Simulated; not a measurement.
**Formation energy and levels of the interstitial Na_i (void) in AlN (P6_3mc)**

Aim: at which Fermi levels does Na_i (void) in AlN (P6_3mc) change its charge? The model is a cell of 72 host atoms with 1 Na put in.

Program: an electronic-structure code. Level of theory: place-levels on r2SCAN runs: charge-transition levels and formation energies with image-charge correction and potential alignment at the atomic sites; PAW set soft_1. Results are calculated unless marked as measured.

### Step 1. Starting point

The cell holds 73 atoms: 36 Al, 36 N and 1 Na. Its edges and angles: a = 9.320 Å, b = 9.320 Å, c = 9.956 Å, α = 90.0°, β = 90.0°, γ = 120.0°. It derives from AlN (space group P6_3mc). Nearest the centre at fractional (0.667, 0.667, 0.345): Na73 at 0.00 Å, Al65 at 2.03 Å, N67 at 2.03 Å, Al41 at 2.03 Å, N43 at 2.03 Å, N35 at 2.03 Å, Al33 at 2.03 Å, Al66 at 2.36 Å.

As a file:

```xyz
73
Lattice="9.3196 0.0000 0.0000 -4.6598 8.0710 0.0000 0.0000 0.0000 9.9565" Properties=species:S:1:pos:R:3 pbc="T T T"
Al    1.5533    0.8968    2.4852
Al    0.0000    1.7936    4.9743
N     1.5533    0.8968    4.3848
N     0.0000    1.7936    1.8957
Al    1.5533    0.8968    7.4634
Al    0.0000    1.7936    9.9525
N     1.5533    0.8968    9.3631
N     0.0000    1.7936    6.8739
Al    0.0000    3.5871    2.4852
Al   -1.5533    4.4839    4.9743
N     0.0000    3.5871    4.3848
N    -1.5533    4.4839    1.8957
Al    0.0000    3.5871    7.4634
Al   -1.5533    4.4839    9.9525
N     0.0000    3.5871    9.3631
N    -1.5533    4.4839    6.8739
Al   -1.5533    6.2774    2.4852
Al   -3.1065    7.1742    4.9743
N    -1.5533    6.2774    4.3848
N    -3.1065    7.1742    1.8957
Al   -1.5533    6.2774    7.4634
Al   -3.1065    7.1742    9.9525
N    -1.5533    6.2774    9.3631
N    -3.1065    7.1742    6.8739
Al    4.6598    0.8968    2.4852
Al    3.1065    1.7936    4.9743
N     4.6598    0.8968    4.3848
N     3.1065    1.7936    1.8957
Al    4.6598    0.8968    7.4634
Al    3.1065    1.7936    9.9525
N     4.6598    0.8968    9.3631
N     3.1065    1.7936    6.8739
Al    3.1065    3.5871    2.4852
Al    1.5533    4.4839    4.9743
N     3.1065    3.5871    4.3848
N     1.5533    4.4839    1.8957
Al    3.1065    3.5871    7.4634
Al    1.5533    4.4839    9.9525
N     3.1065    3.5871    9.3631
N     1.5533    4.4839    6.8739
Al    1.5533    6.2774    2.4852
Al    0.0000    7.1742    4.9743
N     1.5533    6.2774    4.3848
N     0.0000    7.1742    1.8957
Al    1.5533    6.2774    7.4634
Al    0.0000    7.1742    9.9525
N     1.5533    6.2774    9.3631
N     0.0000    7.1742    6.8739
Al    7.7663    0.8968    2.4852
Al    6.2130    1.7936    4.9743
N     7.7663    0.8968    4.3848
N     6.2130    1.7936    1.8957
Al    7.7663    0.8968    7.4634
Al    6.2130    1.7936    9.9525
N     7.7663    0.8968    9.3631
N     6.2130    1.7936    6.8739
Al    6.2130    3.5871    2.4852
Al    4.6598    4.4839    4.9743
N     6.2130    3.5871    4.3848
N     4.6598    4.4839    1.8957
Al    6.2130    3.5871    7.4634
Al    4.6598    4.4839    9.9525
N     6.2130    3.5871    9.3631
N     4.6598    4.4839    6.8739
Al    4.6598    6.2774    2.4852
Al    3.1065    7.1742    4.9743
N     4.6598    6.2774    4.3848
N     3.1065    7.1742    1.8957
Al    4.6598    6.2774    7.4634
Al    3.1065    7.1742    9.9525
N     4.6598    6.2774    9.3631
N     3.1065    7.1742    6.8739
Na    3.1065    5.3807    3.4350
```

The host's dielectric constants go in as inputs: (4.49, 4.49, 4.72) for the electrons alone, (8.15, 8.15, 9.65) with the ions, computed on the host (DFPT, PBEsol, on the r2SCAN cell), and a cell off the functional's own equilibrium shifts the ionic part.

The cell's shortest repeat is 9.3 Å.

### Step 2. What was run first

A transition level is the Fermi level at which two charge states cost the same, so each charge needs its own total energy, at its own relaxed structure.

Each atom starts 0.05 Å or so off its site in a random direction: a symmetric start keeps its symmetry, and would miss off-centre moves and Jahn–Teller distortions. Forces are taken at one point at (¼, ¼, ¼). The cell holds 1 electron fewer than the neutral one, with a uniform background that keeps it neutral on the whole.

The sampling was tested on the host first: at the k-points planned (1x1x1 shifted 0.25 0.25 0.25) its energy lies -0.014 eV an atom from the dense-mesh value, under the bound of 0.02 eV set for this test; that bounds the host's error, not the defect's.

One state's input; the others differ in charge, spin, start and seed, and in occupations where the table says so.

Contents of qp1.relax/input.yaml:

```yaml
crystal:
  lattice:
    - [9.31956554, 9.0e-08, 0.0]
    - [-4.65978284, 8.07098046, 0.0]
    - [0.0, 0.0, 9.95647772]
  atoms:
    - { symbol: Al, position: [0.22222222, 0.11111111, 0.24960167] }
    - { symbol: Al, position: [0.11111111, 0.22222222, 0.49960167] }
    - { symbol: "N", position: [0.22222222, 0.11111111, 0.44039833] }
    - { symbol: "N", position: [0.11111111, 0.22222222, 0.19039833] }
    - { symbol: Al, position: [0.22222222, 0.11111111, 0.74960167] }
    - { symbol: Al, position: [0.11111111, 0.22222222, 0.99960167] }
    - { symbol: "N", position: [0.22222222, 0.11111111, 0.94039833] }
    - { symbol: "N", position: [0.11111111, 0.22222222, 0.69039833] }
    - { symbol: Al, position: [0.22222222, 0.44444444, 0.24960167] }
    - { symbol: Al, position: [0.11111111, 0.55555556, 0.49960167] }
    - { symbol: "N", position: [0.22222222, 0.44444444, 0.44039833] }
    - { symbol: "N", position: [0.11111111, 0.55555556, 0.19039833] }
    - { symbol: Al, position: [0.22222222, 0.44444444, 0.74960167] }
    - { symbol: Al, position: [0.11111111, 0.55555556, 0.99960167] }
    - { symbol: "N", position: [0.22222222, 0.44444444, 0.94039833] }
    - { symbol: "N", position: [0.11111111, 0.55555556, 0.69039833] }
    - { symbol: Al, position: [0.22222222, 0.77777778, 0.24960167] }
    - { symbol: Al, position: [0.11111111, 0.88888889, 0.49960167] }
    - { symbol: "N", position: [0.22222222, 0.77777778, 0.44039833] }
    - { symbol: "N", position: [0.11111111, 0.88888889, 0.19039833] }
    - { symbol: Al, position: [0.22222222, 0.77777778, 0.74960167] }
    - { symbol: Al, position: [0.11111111, 0.88888889, 0.99960167] }
    - { symbol: "N", position: [0.22222222, 0.77777778, 0.94039833] }
    - { symbol: "N", position: [0.11111111, 0.88888889, 0.69039833] }
    - { symbol: Al, position: [0.55555556, 0.11111111, 0.24960167] }
    - { symbol: Al, position: [0.44444444, 0.22222222, 0.49960167] }
    - { symbol: "N", position: [0.55555556, 0.11111111, 0.44039833] }
    - { symbol: "N", position: [0.44444444, 0.22222222, 0.19039833] }
    - { symbol: Al, position: [0.55555556, 0.11111111, 0.74960167] }
    - { symbol: Al, position: [0.44444444, 0.22222222, 0.99960167] }
    - { symbol: "N", position: [0.55555556, 0.11111111, 0.94039833] }
    - { symbol: "N", position: [0.44444444, 0.22222222, 0.69039833] }
    - { symbol: Al, position: [0.55555556, 0.44444444, 0.24960167] }
    - { symbol: Al, position: [0.44444444, 0.55555556, 0.49960167] }
    - { symbol: "N", position: [0.55555556, 0.44444444, 0.44039833] }
    - { symbol: "N", position: [0.44444444, 0.55555556, 0.19039833] }
    - { symbol: Al, position: [0.55555556, 0.44444444, 0.74960167] }
    - { symbol: Al, position: [0.44444444, 0.55555556, 0.99960167] }
    - { symbol: "N", position: [0.55555556, 0.44444444, 0.94039833] }
    - { symbol: "N", position: [0.44444444, 0.55555556, 0.69039833] }
    - { symbol: Al, position: [0.55555556, 0.77777778, 0.24960167] }
    - { symbol: Al, position: [0.44444444, 0.88888889, 0.49960167] }
    - { symbol: "N", position: [0.55555556, 0.77777778, 0.44039833] }
    - { symbol: "N", position: [0.44444444, 0.88888889, 0.19039833] }
    - { symbol: Al, position: [0.55555556, 0.77777778, 0.74960167] }
    - { symbol: Al, position: [0.44444444, 0.88888889, 0.99960167] }
    - { symbol: "N", position: [0.55555556, 0.77777778, 0.94039833] }
    - { symbol: "N", position: [0.44444444, 0.88888889, 0.69039833] }
    - { symbol: Al, position: [0.88888889, 0.11111111, 0.24960167] }
    - { symbol: Al, position: [0.77777778, 0.22222222, 0.49960167] }
    - { symbol: "N", position: [0.88888889, 0.11111111, 0.44039833] }
    - { symbol: "N", position: [0.77777778, 0.22222222, 0.19039833] }
    - { symbol: Al, position: [0.88888889, 0.11111111, 0.74960167] }
    - { symbol: Al, position: [0.77777778, 0.22222222, 0.99960167] }
    - { symbol: "N", position: [0.88888889, 0.11111111, 0.94039833] }
    - { symbol: "N", position: [0.77777778, 0.22222222, 0.69039833] }
    - { symbol: Al, position: [0.88888889, 0.44444444, 0.24960167] }
    - { symbol: Al, position: [0.77777778, 0.55555556, 0.49960167] }
    - { symbol: "N", position: [0.88888889, 0.44444444, 0.44039833] }
    - { symbol: "N", position: [0.77777778, 0.55555556, 0.19039833] }
    - { symbol: Al, position: [0.88888889, 0.44444444, 0.74960167] }
    - { symbol: Al, position: [0.77777778, 0.55555556, 0.99960167] }
    - { symbol: "N", position: [0.88888889, 0.44444444, 0.94039833] }
    - { symbol: "N", position: [0.77777778, 0.55555556, 0.69039833] }
    - { symbol: Al, position: [0.88888889, 0.77777778, 0.24960167] }
    - { symbol: Al, position: [0.77777778, 0.88888889, 0.49960167] }
    - { symbol: "N", position: [0.88888889, 0.77777778, 0.44039833] }
    - { symbol: "N", position: [0.77777778, 0.88888889, 0.19039833] }
    - { symbol: Al, position: [0.88888889, 0.77777778, 0.74960167] }
    - { symbol: Al, position: [0.77777778, 0.88888889, 0.99960167] }
    - { symbol: "N", position: [0.88888889, 0.77777778, 0.94039833] }
    - { symbol: "N", position: [0.77777778, 0.88888889, 0.69039833] }
    - { symbol: Na, position: [0.666667, 0.666667, 0.345] }
  host:
    repeats: [3, 3, 2]
    atoms:
      - { symbol: Al, position: [0.66666667, 0.33333333, 0.49920333] }
      - { symbol: Al, position: [0.33333333, 0.66666667, 0.99920333] }
      - { symbol: "N", position: [0.66666667, 0.33333333, 0.88079667] }
      - { symbol: "N", position: [0.33333333, 0.66666667, 0.38079667] }
total_charge: 1
basis:
  ecutwfc: 500
  xc_grid: 2
hamiltonian:
  xc: r2scan
  pseudopotentials: { kind: paw, paw: { folder: soft_1 } }
kpoints:
  mp_grid: { grid: [1, 1, 1], shift: [0.25, 0.25, 0.25] }
scf:
  occupations: { method: fixed }
  max_iter: 100
output:
  forces: true
  charged_corrections:
    epsilon: [4.49, 4.49, 4.72]
    static_epsilon: [8.15, 8.15, 9.65]
    defect_position: [0.666667, 0.666667, 0.345]
relax:
  f_tol: 0.02
  max_steps: 80
  random_displacement: { amplitude: 0.05, seed: 4542 }
checkpoint:
  write: "../qp1.relax.run"
  compress: false
  write_wavefunctions: true
  write_every: 100000
```

Started as:

```console
dft run input.yaml --threads 4 --pin off --max-ram 7536MiB --backend cpu --events-out ev --progress --plain --runs-dir out
```

Defect states can disperse in a cell of this size, so the energy is taken again at a 2×2×2 shifted mesh, on the relaxed structure.

The run of this state that the levels use, under r2SCAN:

Contents of qp1.point/input.yaml:

```yaml
crystal:
  checkpoint: "../qp1.relax.run"
  host: checkpoint
total_charge: 1
basis:
  ecutwfc: 500
  xc_grid: 2
hamiltonian:
  xc: r2scan
  pseudopotentials: { kind: paw, paw: { folder: soft_1 } }
kpoints:
  mp_grid: { grid: [2, 2, 2], shift: [0.5, 0.5, 0.5] }
scf:
  occupations: { method: fermi_dirac, width: 0.01 }
  max_iter: 100
output:
  forces: true
  eigenvalues: true
  charged_corrections:
    epsilon: [4.49, 4.49, 4.72]
    static_epsilon: [8.15, 8.15, 9.65]
    defect_position: [0.666667, 0.666667, 0.345]
  eigenstates: { localisation: true }
  populations: true
  band_densities: [{ bands: [v1, v1] }, { bands: [c1, c1] }]
  write_density: true
  write_potential: true
  volumetric_format: npy
checkpoint:
  read: "../qp1.relax.run"
  write: "../qp1.point.run"
  compress: false
  write_wavefunctions: false
  write_every: 100000
```

Relaxations under r2SCAN at one point at (¼, ¼, ¼); times on 4 threads of Arm Neoverse V2, shared host:

| charge | moment (μB) | occupations | outcome | steps | largest displacement against the far atoms (Å) | time |
| --- | --- | --- | --- | --- | --- | --- |
| 0 | 1 | fixed | converged | 8 | 0.21 | 4.2 min |
| +1 | 0 | fixed | converged | 8 | 0.19 | 2.1 min |

Single points under r2SCAN at a 2×2×2 shifted mesh; times on 4 threads of Arm Neoverse V2, shared host:

| charge | moment (μB) | occupations | outcome | time |
| --- | --- | --- | --- | --- |
| 0 | 1 | fermi-dirac | converged | 3.4 min |
| +1 | 0 | fermi-dirac | converged | 75 s |

Distances (Å) from Na73 to the nearest atoms after relaxation with r2SCAN:

| charge | moment (μB) | 1. | 2. | 3. | 4. | 5. | 6. |
| --- | --- | --- | --- | --- | --- | --- | --- |
| 0 | 1 | N 2.12 | N 2.12 | N 2.12 | Al 2.20 | Al 2.20 | Al 2.20 |
| +1 | 0 | N 2.09 | N 2.09 | N 2.09 | Al 2.19 | Al 2.19 | Al 2.19 |

### Step 3. place-levels, r2SCAN

A charged cell interacts with its images and the background, and its potential has another zero than the host's. place-levels removes the first by a point-charge model, screened by the static dielectric constant since the ions have relaxed around the charge, and the second by comparing potentials at atoms far from the defect.

The host is a run of the defect-free crystal in the same cutoffs, grids and k-points, so that basis and sampling errors cancel in part in the differences. The host is run in a cell of 8 atoms on a matching mesh. Its band edges are searched through the zone by a band path, so the gap is smaller than, or equal to, that on the mesh. Chemical potentials are energies per atom of Na (bcc), run with the same functional and cutoff.

Contents of levels.point.yaml:

```yaml
host:
  run: host.point.run
states: [q0_M1.point.run, qp1.point.run]
geometry_from:
  q0_M1.point.run: q0_M1.relax.run
  qp1.point.run: qp1.relax.run
  host.point.run: host.relax.run
chemical_potentials:
  Na:
    energy: -1488.616329
    dataset: <sha256 of the dataset>
epsilon: [4.49, 4.49, 4.72]
static_epsilon: [8.15, 8.15, 9.65]
vertical:
  - { from: qp1.point.run, to: qp1.point_neutral.run }
```

Started as:

```console
dft place-levels levels.point.yaml -- --threads 4 --pin off --max-ram 7536MiB
```

Numbers of over 12 decimals in the logs are rounded to 6 here.

Output:

```text
[... repeated set-up lines and file paths are left out, and long positions are rounded to six places ...]
(+1/0) 5.029 eV above the valence edge, in the conduction band
formation energy of charge +1: +2.624 eV with the Fermi level at the valence edge
formation energy of charge 0: +7.653 eV with the Fermi level at the valence edge
vertical +1 to 0: no energy, since no alignment is typed
  the change from vertical[0].from (qp1.point.run) to vertical[0].to (qp1.point_neutral.run): by its potential at epsilon [4.49, 4.49, 4.72] it stands at 0.596 0.737 0.351, with an rms radius of about 5.7 Å (3.3 3.3 3.3 Å across the planes of the cell's [...]
  edges by r2scan, gap 4.878 eV; the host is sampled to repeats of 18.64 Å
  the defect's cells are sampled to repeats of 18.64 Å, like sampling
  charge +1: -34918.4226 eV with its correction of +0.432 eV, at epsilon [8.15, 8.15, 9.65], aligned at sites: +0.1690 eV, mean over 36 atomic sites at or beyond 4.66 Å from the defect at [0.6667, 0.6667, 0.3450], with +0.000000 for the charge's moments and [...]
  charge 0: +0.000 eV for its dipole among its images, +0.014 omitted
  of states[1] (qp1.point.run): it parts from the run at its places by a charge that spreads by about 3.3 Å along one vector (1.4 Å or more is wide), by its potential at epsilon [4.49, 4.49, 4.72], taken for that of held ions (one typed too small widens it), [...]
  of states[0] (q0_M1.point.run): its displacements don't fall off away from the defect: farther atoms stand 0.026 Å off the host's places. [...]
  of vertical[0].from (qp1.point.run): its displacements don't fall off away from the defect: farther atoms stand 0.013 Å off the host's places. [...]
  of vertical[0].to (qp1.point_neutral.run): its displacements don't fall off away from the defect: farther atoms stand 0.013 Å off the host's places. [...]
```

The job ended after 0.19 s (4 threads of Arm Neoverse V2, shared host).

Levels between the charges placed, in eV above the valence top:

|  | gap (eV) | (+1/0) |
| --- | --- | --- |
| r2SCAN | 4.88 | 5.03 |

Corrections by state:

| charge | moment (μB) | image terms and alignment (eV) | band filling (eV) | ε used | over the lowest of its charge, as the program ranks them, band filling apart (eV) |
| --- | --- | --- | --- | --- | --- |
| +1 | 0.0 | 0.432 | - | principal values (8.15, 8.15, 9.65) | 0.000 |
| 0 | 1.0 | 0.000 | - | - | 0.000 |

The charged structures listed were also run neutral, and place-levels reads from each pair, by the potential or the spins, how wide the charge is by which they differ; that can be the carrier of either run.

| charge | rms radius (Å) | spread where it is widest against the cell (Å) | wide from (Å) | reading |
| --- | --- | --- | --- | --- |
| +1 | 5.7 | 3.28 | 1.40 | wide |

The neutral runs of these pairs need not share the spin of the lowest neutral state, and very wide values only mean spread over the cell.

From the program's caveats on the states, each cut to its opening words:

- charge +1: it parts from the run at its places by a charge that spreads by about 3.3 Å along one vector (1.4 Å or more is wide), by its potential at epsilon [4.49, 4.49, [...]
- charge +1: its displacements don't fall off away from the defect: farther atoms stand 0.013 Å off the host's places
- charge 0 (1 μB): its displacements don't fall off away from the defect: farther atoms stand 0.026 Å off the host's places
- charge 0 (1 μB): flagged: stability check not made

The host's formation energy from the elements is -1.627 eV per atom; it sets how far the chemical potentials can move.

Formation energies (eV), Al-rich (Δμ(Al) = 0.00 eV, Δμ(N) = -3.25 eV, Δμ(Na) = 0.00 eV):

| charge | Fermi level at the valence top | at the conduction bottom |
| --- | --- | --- |
| +1 | 2.62 | 7.50 |
| 0 | 7.65 | 7.65 |

Formation energies (eV), N-rich (Δμ(N) = 0.00 eV, Δμ(Al) = -3.25 eV, Δμ(Na) = 0.00 eV):

| charge | Fermi level at the valence top | at the conduction bottom |
| --- | --- | --- |
| +1 | 2.62 | 7.50 |
| 0 | 7.65 | 7.65 |

### Step 4. Effect of the sampling

The relaxations' own energies give the levels at their sampling, for comparison.

Contents of levels.relax_mesh.yaml:

```yaml
host:
  run: host.relax.run
states: [q0_M1.relax.run, qp1.relax.run]
chemical_potentials:
  Na:
    energy: -1488.616329
    dataset: <sha256 of the dataset>
```

Started as:

```console
dft place-levels levels.relax_mesh.yaml -- --threads 4 --pin off --max-ram 7536MiB
```

Output:

```text
(+1/0) 5.081 eV above the valence edge, in the conduction band
formation energy of charge +1: +2.613 eV with the Fermi level at the valence edge
formation energy of charge 0: +7.694 eV with the Fermi level at the valence edge
  edges by r2scan, gap 4.886 eV; the host is sampled to repeats of 13.64 Å
[... the lines on each state left out ...]
```

Wall time 0.08 s (4 threads).

Levels between neighbouring charges, in eV above the valence top:

|  | gap (eV) | (+1/0) |
| --- | --- | --- |
| one point at (¼, ¼, ¼) | 4.89 | 5.08 |
| a 2×2×2 shifted mesh | 4.88 | 5.03 |

Going from one point at (¼, ¼, ¼) to a 2×2×2 shifted mesh moves the levels that carry no band-filling term by up to 0.05 eV and formation energies against the elements by up to 0.04 eV.

### Step 5. Outcome

| Quantity | Value |
| --- | --- |
| gap of the host | 4.88 eV (r2SCAN) |
| level (plus 1/0) | 5.03 eV above the valence top, past the conduction bottom |
| lowest of the charges placed, just above the valence top (0.02 eV) | +1 |
| lowest of the charges placed, just below the conduction bottom (0.02 eV) | +1 |
| lowest formation energy at mid-gap of the charges run, Al-rich | 5.06 eV |
| lowest formation energy at mid-gap of the charges run, N-rich | 5.06 eV |

In words: Of the charges placed (0 and +1), +1 is the lowest from 0.02 eV above the valence top to 0.02 eV below the conduction bottom, a gap of 4.88 eV. Charges above +1 and below 0 were not placed, so these runs say nothing of levels that involve them. States placed: +1 at 0 μB; 0 at 1 μB. Other spin states or structures, where not listed, weren't placed. Na is taken at its element; compounds, which aren't counted here, bound the chemical potentials and would shift these formation energies. Going from one point at (¼, ¼, ¼) to a 2×2×2 shifted mesh moves the levels that carry no band-filling term by up to 0.05 eV and formation energies against the elements by up to 0.04 eV. Keep in mind: r2SCAN makes the gap too small and tends to spread out bound carriers; where a gas molecule sets a chemical potential or the host's formation energy, its binding is uncorrected.

[Logs are printed without paths, hosts, clocks, repeated set-up lines and the standing remarks that a program may print on its own settings, such as how far it seeks lower states.]

[Hosts, paths, dates, database ids (printed as entryN), source tags and the programs' standing remarks are cut or masked in the printed files.]

[Where a table of states has a column of steps, it counts the stored structures, which are thinned; the runs took as many ionic steps or more.]

[A defect's name tells the site on which it was built; relaxed atoms can leave that site.]

[For some hosts the program warned that the k-mesh of the response run may be too coarse for force constants and the static dielectric constant; such warnings are not shown here.]
